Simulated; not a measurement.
# Charge state +1 of N_i (6-fold void) in AlN (F-43m), part 2 of 2

How does the lattice of AlN (F-43m) respond to N_i (6-fold void) at charge +1, and which states lie at the filling edge? The model is a cell of 54 host atoms with 1 N put in.

Plane-wave PAW DFT, r2SCAN; relaxation and single points of a defect supercell at fixed charge in a uniform background.

So far. Step 2 (Relaxing the atoms, r2SCAN): Among the atoms that came to bonding distance: N2–N55 1.27 Å (from 1.81).

### Step 3. Levels and charges at this geometry

Level of this step: plane-wave PAW DFT, r2SCAN; single point of a charged defect supercell on the structure relaxed with r2SCAN.

Defect states can disperse in a cell of this size, so the energy is taken again at a 2×2×2 shifted mesh, on the relaxed structure. This run also reports how far each state near the gap is spread, and the spin density at the nuclei.

The sampling is now a 2×2×2 shifted mesh.

qp1_M2.point/input.yaml

```yaml
crystal:
  checkpoint: "../qp1_M2.relax.run"
  host: checkpoint
total_charge: 1
basis:
  ecutwfc: 500
  xc_grid: 2
hamiltonian:
  xc: r2scan
kpoints:
  mp_grid: { grid: [2, 2, 2], shift: [0.5, 0.5, 0.5] }
magnetization:
  spin_polarized: true
  initial_magnetization: 2
  spin_locking: { lock_magnetization: hard }
scf:
  occupations: { method: fermi_dirac, width: 0.01 }
  max_iter: 100
output:
  forces: true
  eigenvalues: true
  charged_corrections:
    epsilon: 4.64
    static_epsilon: 8.52
    defect_position: [0.875, 0.208333, 0.208333]
  eigenstates: { localisation: true }
  populations: true
  efg: {}
  band_densities: [{ bands: [v1, v1] }, { bands: [c1, c1] }]
  write_density: true
  write_potential: true
  volumetric_format: npy
checkpoint:
  read: "../qp1_M2.relax.run"
  write: "../qp1_M2.point.run"
  compress: false
  write_wavefunctions: false
  write_every: 100000
```

The run is started by

```
$ dft run input.yaml --threads 4 --pin off --max-ram 7536MiB --backend cpu --events-out ev --progress --plain --runs-dir out
```

Numbers of over 12 decimals in the logs are rounded to 6 here.

The program printed:

```text
[...]
crystal.checkpoint: the structure is that of <dir>, a `relax` run, at its step 11: its result, under r2scan at a charge of 1 e; 55 atoms read, 0 with a starting moment; crystal.structure_sha256 for this input is
[...]
Crystal: 55 atoms, lattice volume = 563.217 Å³
Basis set: ecut = 500 eV, 14331 PW (Γ), exchange–correlation on 144×144×144 points (8 copies of the dense FFT grid, shifted against one another)
Bands: 166, of which v1, the nominal top of the filled ones, is band 110 counted from 1 (109 counted from 0)
Symmetry: 1 space group operations
[...]
k-points: 4 of 8 (time reversal used)
[...]
Stability of the state it starts from, as read at its close in the collinear treatment: not read, because the mixer in use, unlike msr1, does not test its closes by its own steps (another_mixer); its run was given moments
Starting moments: Σ|m| = 2 μB on 55 of 55 sites; this step starts from the density that it was given
[...]
SCF iter   9: F=-25456.331271 eV  HF=-25456.331271 eV  |F-HF|=2.64e-9  |Δ(HF+E_count)|=   4.67e-8  Δρ=1.89e-6 (↑1.87e-6 ↓1.89e-6)  dr2=5.31e-8  dr2_τ=8.31e-10  dr2_m=4.40e-10  M=2.000 μB ∫|m|=2.139 μB  ethr=4.55e-11  ⟨swp⟩=20.4  Hψ=10551  notcnv=0
SCF 1 converged in 9 iterations: F = -25456.331271 eV  dr2 = 5.31e-8
[...]
this state was not tested for a lower state beside it, because the mixer in use, unlike msr1, does not test its closes by its own steps (another_mixer; see scf.mixing.algorithm and scf.lower_state_search)
SCF converged after 9 iterations
Magnetization: 2.0000 μB (111.0000 up, 109.0000 down)
Absolute magnetization: 2.1418 μB (∫|ρ↑−ρ↓|, with the PAW one-centre terms)
[...]
Per-site moments (μB) at R_I (Å): [(0.00851015, 0.759077), (0.391959, 0.524601), (0.00903323, 0.758189), [... 52 left out ...]
Free energy (F): -25456.331271 eV
[...]
Internal energy: -25456.331271 eV  (E = F + TS)
E sigma→0 (E₀):  -25456.331271 eV
Fermi energy:    8.750522 (↑ 9.416907, ↓ 8.254203) eV
[...]
--- Forces (eV/Å), atoms counted from 1 ---
  atom   1  Al     0.04417676     0.10234705     0.09727617
  atom   2  N     -0.28128255    -0.07440245    -0.07181221
  atom   3  Al    -0.01345016     0.03128456     0.10560719
  [... 3 atoms left out ...]
  atom   7  Al    -0.00885248     0.10169372     0.03411616
  [... 30 atoms left out ...]
  atom  38  N      0.00961376    -0.06891396    -0.07039453
  atom  39  Al     0.01526292     0.02020846     0.03938837
  atom  40  N     -0.03209312    -0.07290752    -0.07856803
  [... 2 atoms left out ...]
  atom  43  Al     0.01481047     0.03733880     0.02009060
  atom  44  N     -0.03688157    -0.07553140    -0.07342551
  atom  45  Al     0.05322609     0.04739412     0.04250789
  [... 9 atoms left out ...]
  atom  55  N      0.28061671     0.04914722     0.04471552
  max |Σ_I F_I| component: 7.94e-2 eV/Å
--- PAW observables at the nuclei: V_zz in 10²¹ V/m², potentials from the cell's mean, atoms counted from 1 ---
  [... 2 lines on atoms farther from the defect left out ...]
  atom   2  N  V_zz =    -3.316670   η = 0.7478   by run symmetry: allowed
            electrostatic potential = -514.686021 V   contact ρ = 1412.066204 e/Å³   contact ρ_s (e/Å³): all electrons +0.778629, valence +1.823932
  atom   3  Al V_zz =    +3.759133   η = 0.1762   by run symmetry: allowed
[...]
atom   7  Al V_zz =    +3.749450   η = 0.1744   by run symmetry: allowed
[...]
atom  38  N  V_zz =    +0.447539   η = 0.9376   by run symmetry: allowed
[...]
atom  39  Al V_zz =    -0.438893   η = 0.4642   by run symmetry: allowed
[...]
atom  40  N  V_zz =    -1.328968   η = 0.6208   by run symmetry: allowed
[...]
atom  43  Al V_zz =    -0.438151   η = 0.4565   by run symmetry: allowed
[...]
atom  44  N  V_zz =    -1.332775   η = 0.6195   by run symmetry: allowed
[...]
atom  45  Al V_zz =    -0.368292   η = 0.6455   by run symmetry: allowed
[...]
atom  55  N  V_zz =    -3.354959   η = 0.7415   by run symmetry: allowed
[...]
--- Charged-cell corrections in eV (Makov–Payne, q = +1.000 e, ε = 4.640 of the electrons, 8.520 with the ions) ---
[...]
E_corr1          = +0.542689  (monopole, q²α_M/2εL)
  F Makov-Payne    = n/a  (the rows are of the electrons' constant alone; dft place-levels tells what screens the charge)
[...]
--- Band table (eV; the first three rows and the last of 8) ---
[...]
[... further k-points left out ...]
--- Löwdin populations: 55 sites ---
  site symbol       q [e]    m [muB]
     0     Al      1.8298    -0.0046
     1      N      5.3579     0.8810
     2     Al      1.8315    -0.0031
  [... 3 atoms left out ...]
     6     Al      1.8316    -0.0030
  [... 30 atoms left out ...]
    37      N      6.0482    -0.0026
    38     Al      1.8518    -0.0008
    39      N      6.0610     0.0302
  [... 2 atoms left out ...]
    42     Al      1.8517    -0.0009
    43      N      6.0611     0.0302
    44     Al      1.8434    -0.0017
  [... 9 atoms left out ...]
    54      N      5.3609     0.8738
  spilling = 0.008353 (of n_electrons = 220.000000)
--- Band densities, each state counted as filled ---
  window                                       electrons  max residual (eV)  cut levels
  bands: [v1, v1]                    1.000000 + 1.000000             1.7e-4           0
  bands: [c1, c1]                    1.000000 + 1.000000             1.6e-4           0
```

It took 1.8 min on 4 threads of Arm Neoverse V1, shared host; peak memory 3 GiB; 7 min of CPU time.

Under r2SCAN at a 2×2×2 shifted mesh the largest force component on this structure is 0.28 eV/Å, so it isn't at rest in these settings.

States next to the filling edge at the first k-point, on the run's own zero (eigenstates.tsv). The participation number counts the atoms that a state is spread over, of 55; bands count from 0.

```
spin  band  energy (eV)  occupation  participation  largest share on  share
down   103        6.458        1.00           28.3               N10   0.08
down   104        6.487        1.00           31.6               N14   0.05
down   105        6.540        1.00           32.2               N26   0.04
down   106        6.554        1.00           33.8               N18   0.05
down   107        6.779        1.00           27.9               N10   0.06
down   108        6.780        1.00           27.6               N26   0.06
down   109        9.726        0.00            3.2               N55   0.51
down   110        9.739        0.00            3.1                N2   0.52
down   111       11.685        0.00           42.5               Al1   0.05
down   112       11.882        0.00           45.9              Al19   0.05
down   113       11.944        0.00           45.5              Al17   0.04
  up   105        6.507        1.00           30.0               N30   0.06
  up   106        6.533        1.00           32.4               N46   0.05
  up   107        6.764        1.00           26.7               N22   0.06
  up   108        6.770        1.00           26.8               N10   0.07
  up   109        7.499        1.00            4.3               N55   0.41
  up   110        7.516        1.00            4.5                N2   0.40
  up   111       11.672        0.00           42.5               Al1   0.05
  up   112       11.867        0.00           46.2              Al19   0.05
  up   113       11.931        0.00           45.4              Al17   0.05
  up   114       12.197        0.00           51.3              Al19   0.04
  up   115       12.568        0.00           47.9               Al1   0.04
```

Under r2SCAN at the first k-point of a 2×2×2 shifted mesh, the highest filled state is spin up, spread over 5 of 55 atoms, and the lowest empty one, 2.21 eV above it, is spin down, spread over 3 of 55 atoms.

Löwdin populations of the atoms near the centre, and their excess over far atoms of the same element, which can also hold differences between inequivalent host sites (the log counts sites from 0):

| atom | distance from the centre (Å) | electrons | excess |
| --- | --- | --- | --- |
| N55 | 1.21 | 5.361 | -0.692 |
| N44 | 1.87 | 6.061 | 0.008 |
| N40 | 1.88 | 6.061 | 0.008 |
| Al45 | 1.88 | 1.843 | -0.017 |
| Al7 | 1.91 | 1.832 | -0.029 |
| Al3 | 1.92 | 1.832 | -0.029 |
| N2 | 2.38 | 5.358 | -0.695 |
| N38 | 2.82 | 6.048 | -0.005 |

The largest moments in the atoms' spheres: N2 0.39, N55 0.39, N8 0.03, N14 0.03, N32 0.03, N4 0.03 μB.

Isotropic hyperfine couplings from the contact spin densities (Fermi contact term with core polarisation, no dipolar part), the largest:

| atom | isotope | distance from the centre (Å) | contact spin density (e/Å³) | A (MHz) |
| --- | --- | --- | --- | --- |
| Al19 | 27Al | 3.84 | 0.309 | 26.7 |
| Al7 | 27Al | 1.91 | 0.301 | 26.0 |
| Al3 | 27Al | 1.92 | 0.300 | 25.9 |
| Al1 | 27Al | 3.07 | 0.276 | 23.8 |
| N2 | 14N | 2.38 | 0.779 | 18.6 |
| N55 | 14N | 1.21 | 0.772 | 18.5 |
| Al41 | 27Al | 3.60 | 0.0663 | 5.7 |
| Al49 | 27Al | 3.60 | 0.0661 | 5.7 |
| Al5 | 27Al | 4.20 | 0.0609 | 5.3 |
| Al13 | 27Al | 4.19 | 0.0609 | 5.3 |

Spin density in the ac plane at fractional y = 0.208, through the centre.

Values in e/Å³, 13 rows by 16 columns, each cell a mean:
```
0.00 0.00 0.00 0.00 0.00 0.00 0.00 0.00 0.00 0.00 0.00 0.00 0.00 0.00 0.00 0.00
0.00 0.00 0.00 0.00 0.00 0.00 0.00 0.00 0.00 0.00 0.00 0.00 0.00 0.00 0.00 0.00
0.00 0.00 0.00 0.00 0.00 0.00 0.00 0.00 0.00 0.00 0.00 0.00 0.00 0.00 0.00 0.00
0.00 0.00 0.00 0.00 0.00 0.00 0.00 0.00 0.00 0.00 0.00 0.00 0.00 0.00 0.00 0.00
0.00 0.00 0.00 0.00 0.00 0.00 0.00 0.00 0.00 0.00 0.00 0.00 0.00 0.00 0.00 0.00
0.00 0.00 0.00 0.00 0.00 0.00 0.00 0.00 0.00 0.00 0.00 0.00 0.00 0.00 0.00 0.00
0.00 0.00 0.00 0.00 0.00 0.00 0.00 0.00 0.00 0.00 0.00 0.00 0.00 0.00 0.00 0.00
0.00 0.00 0.00 0.00 0.00 0.00 0.00 0.00 0.00 0.00 0.00 0.00 0.00 0.00 0.00 0.00
0.00 0.00 0.00 0.00 0.00 0.00 0.00 0.00 0.00 0.00 0.00 0.00 0.00 0.00 0.00 0.00
0.00 0.00 0.00 0.00 0.00 0.00 0.00 0.00 0.00 0.00 0.00 0.00 0.00 0.00 0.00 0.00
0.04 0.02 0.00 0.00 0.00 0.00 0.00 0.00 0.00 0.00 0.00 0.00 0.00 0.01 0.03 0.01
0.23 0.12 0.02 0.00 0.00 0.00 0.00 0.00 0.00 0.00 0.00 0.00 0.00 0.00 0.05 0.18
0.07 0.04 0.01 0.00 0.00 0.00 0.00 0.00 0.00 0.00 0.00 0.00 0.00 0.00 0.01 0.04
```
Columns run along a (9.3 Å), rows up along c (9.3 Å).

Electrostatic potential energy in the ac plane at fractional y = 0.208, through the centre. With pseudopotentials it is smooth inside the atoms' cores, unlike the true potential.

Values in eV, 13 rows by 16 columns, each cell a mean:
```
 9  9 10 10 10  9  8  8  9  9  9  8  8  9 10 10
10 11 12 11 10 10 11 11 11 10  9 10 11 11 10 10
 7 10 12 11  9  7  9 11 12 10  7  8 11 12 11  8
 2  5 10 11  9  3  3  8 11 10  5  2  7 10 10  7
 7  6  8  9  9  8  5  8  9  9  8  6  7  9 10  9
10 11 11 10  9 10 11 11 11 10 10 10 11 11 10  9
 9 11 12 11  9  8 10 12 12 10  8  9 11 12 11  9
 3  6 11 11  8  4  5 10 11 10  5  3  8 11 10  7
 5  4  8 10  9  6  4  7 10 10  7  4  6  9 10  9
10 10 10 10  9 10 10 10 10  9  9 10 10 10 10 10
 8 11 12 11  9  9 11 12 11 10  9 10 12 12 10  6
 1  7 11 11  8  5  7 11 12 10  6  6 10 12 10  3
 4  5  9 11  9  4  2  7 10 10  6  2  6 10 10  8
```
Columns run along a (9.3 Å; values clipped at the 3rd and 97th percentile), rows up along c (9.3 Å).

Valence density in the ac plane at fractional y = 0.208, through the centre. It is the smooth field of the valence electrons, not physical close to the nuclei.

Ten steps, logarithmic in the rise over the least value, from '_' (0.0 e/Å³) to '@' (1.9 e/Å³), each cell a mean:
```
--====--::____::--++**++++--::..::==++**++==--..__..
..::::::..______::--====----::....::--====--::..____
..................::::::::::..::::::::::::::::......
--::........::------::......::--------::......::----
++==--......--==++++==::....::--++++++==::....::==++
****++--....--++******==--..::==++****++==::..--==**
####**++--..::==**####**==::::--++######++--::::==**
**####++==::::--++**##**++--::::==**####**==::::--++
++****++==::..::--++****++--::..::==++**++==--..::--
--======--::....::--======--::....::--====--::....::
::::::::::....::::::::::::::::::::::::::::::::::::::
----::......::------::......::--====--::......::--==
++++--::..::--==++++==::....::==++++++==::....--==++
##**++--::::--++**##**==--..::==**####**==::::--==**
####**++--::--++**####**==::::--++######++--::::==**
**##**++==::::--++**##**++--::::==**####**==::..--==
==++++++==::..::==++****++--::..::==++++++==::....--
::--------::....::--======--::....::--------::::::::
==--::::::......::::::::::::....::....::::::::==++++
##++--......::------::......::::------::....--++####
@@%%++::....--==++++==::....::--++++++--::..::++##@@
@@@@##==....--++******==::..::==++****++==::..==**@@
%%%%##++::..::==**####**==::::--++**####++--..::==##
******==::__..--++**##**++--::::==**####**==::..::==
```
Columns run along a (9.3 Å), rows up along c (9.3 Å).

From the caveats of place-levels on the r2SCAN run of this state at a 2×2×2 shifted mesh, each cut to its opening words:

- charge +1 (2 μB): its displacements don't fall off away from the defect: farther atoms stand 0.015 Å off the host's places
- charge +1 (2 μB): flagged: stability check not made

### Step 4. Outcome

```json
{"charge": "+1", "total moment": "2.00 μB, locked in the input", "energy gained in the first finished relaxation of this state as set up": "6.68 eV, from the start as set up", "largest displacement from the places given at the start": "1.22 Å", "neighbours of N55": "N 1.27, Al 1.86, Al 1.86, Al 2.57, Al 2.63, N 2.72, N 2.72, N 2.75, N 2.75 Å", "correction by place-levels, image charge and alignment (r2SCAN)": "0.40 eV", "highest filled state at the first k-point": "spin up, spread over 5 of 55 atoms", "lowest empty state at the first k-point": "2.21 eV above it, spin down, spread over 3 of 55 atoms"}
```

**Reading.** At charge +1 the cell relaxes by 6.68 eV from its start (a figure that depends in part on that start) in its first finished relaxation; after the last one (r2SCAN) atoms stand up to 1.22 Å from the places given at the start; at the first k-point the highest filled state is spread over 5 of 55 atoms and the lowest empty one lies 2.21 eV above it. place-levels (r2SCAN) holds charge +1 at 2 μB (lowest) and 0 μB (0.74 eV over the lowest), and puts (+1/0) at 1.85 eV above the valence top, with a gap of 3.93 eV. The energy fell by 6.678 eV from the randomly displaced start; against the sites as typed, N55 ends farthest off, by 1.22 Å, once the mean shift is taken out. N55 ends 1.21 Å from where it was put, so the defect's name tells the start alone. Against a neutral run at the same places, place-levels reads the difference in charge as narrow (0.26 Å where it is widest against the cell, wide from 1.31 Å); the carrier so read can be that of either run. Limits: r2SCAN makes the gap too small and tends to spread out bound carriers; force components of up to 0.28 eV/Å remain in a run at the final settings.

[Logs are printed without paths, hosts, clocks, repeated set-up lines and the standing remarks that a program may print on its own settings, such as how far it seeks lower states.]

[Hosts, paths, dates, database ids (printed as entryN), source tags and the programs' standing remarks are cut or masked in the printed files.]

[A defect's name tells the site on which it was built; relaxed atoms can leave that site.]

[For some hosts the program warned that the k-mesh of the response run may be too coarse for force constants and the static dielectric constant; such warnings are not shown here.]
